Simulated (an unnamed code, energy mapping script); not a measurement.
CrTe4Au: energy mapping under PBE+U (3.5 eV). Symmetry: P2/m, No. 10, monoclinic system. The conventional cell has a = 5.608 Å, b = 4.042 Å, c = 7.573 Å, α = 90.00°, β = 91.10°, γ = 90.00°. Nearest to Cr lie 6 Te at 2.75 to 2.77 Å. Nearest to Te lie 2 Au at 2.69 Å and 1 Cr at 2.75 Å. Nearest to Te lie 2 Cr at 2.77 Å and 1 Te at 2.85 Å and 1 Au at 3.32 Å. Au has 6 Te at 2.69 to 3.32 Å nearest. Farther neighbours and most contacts between anions are not listed. The calculation used PBE with U = 3.5 eV on Cr d, ortho-atomic projectors (and 3 further levels or steps) in the unnamed code and energy mapping script 1, with cutoff 420 eV, 9×4×4 k-mesh, Fermi-Dirac occupations, smearing width 0.05 eV, collinear spin, starting moments 3 -3 0 0 0 0 0 0 0 0 0 0 μB in one of its runs. The lowest order tried is compensated +− in cell C and the largest fitted value (a combination of shells), Cr–Cr at 5.61 Å is -15.7 meV. Of the orders tried, CrTe4Au prefers the order “compensated +− in cell C” under PBE+U (3.5 eV), with 2 of 2 neighbours at 5.61 Å opposed. Orders that were not tried, spirals among them, may lie lower. The largest fitted value is -16 meV, at 5.61 Å. It is a combination of shells that these orders cannot split, so neither its size nor its sign can be laid on that pair alone. In doubt: warnings of the run leave room for a lower electronic state (unnamed code), so energies may not be the lowest and differences between runs may mislead. The program's warnings: filled band counts differ across k points. Level: PBE with U = 3.5 eV on Cr d, ortho-atomic projectors. The state is antiferromagnetic; only a few collinear orders were tried. Couplings are for E = −Σ J e·e over ordered pairs of unit vectors. Every order is gapless on its mesh at this level. In a metal exchange reaches farther, and a short model of fixed moments is less apt. With a near shell that the orders cannot separate, no temperature is given.

Measured cost of this study's runs, whether or not they are used above (unnamed code, PBE+U, spin-polarised, CrTe4Au, cutoff 420 eV), on shared hosts:

| run | atoms | k-mesh | hardware | runs | wall time |
| --- | --- | --- | --- | --- | --- |
| SCF and linear-response U | 12 | 4×4×4 | 4 threads of Arm Neoverse V2 | 1 | 4.6 min |
| SCF | 12 | 9×4×4 | 4 threads of Arm Neoverse V2 | 2 | 60 s to 17 min each |
| SCF | 6 | 5×6×4 | 1 × NVIDIA GB200 (shared by up to 2 runs) with 8 threads of Arm Neoverse V2 | 1 | 19 s |

[Hosts, paths, dates, database ids (printed as entryN), source tags and the programs' standing remarks are cut or masked in the printed files.]

[Where a cell is said to come from a database of computed structures, the database is the Materials Project.]
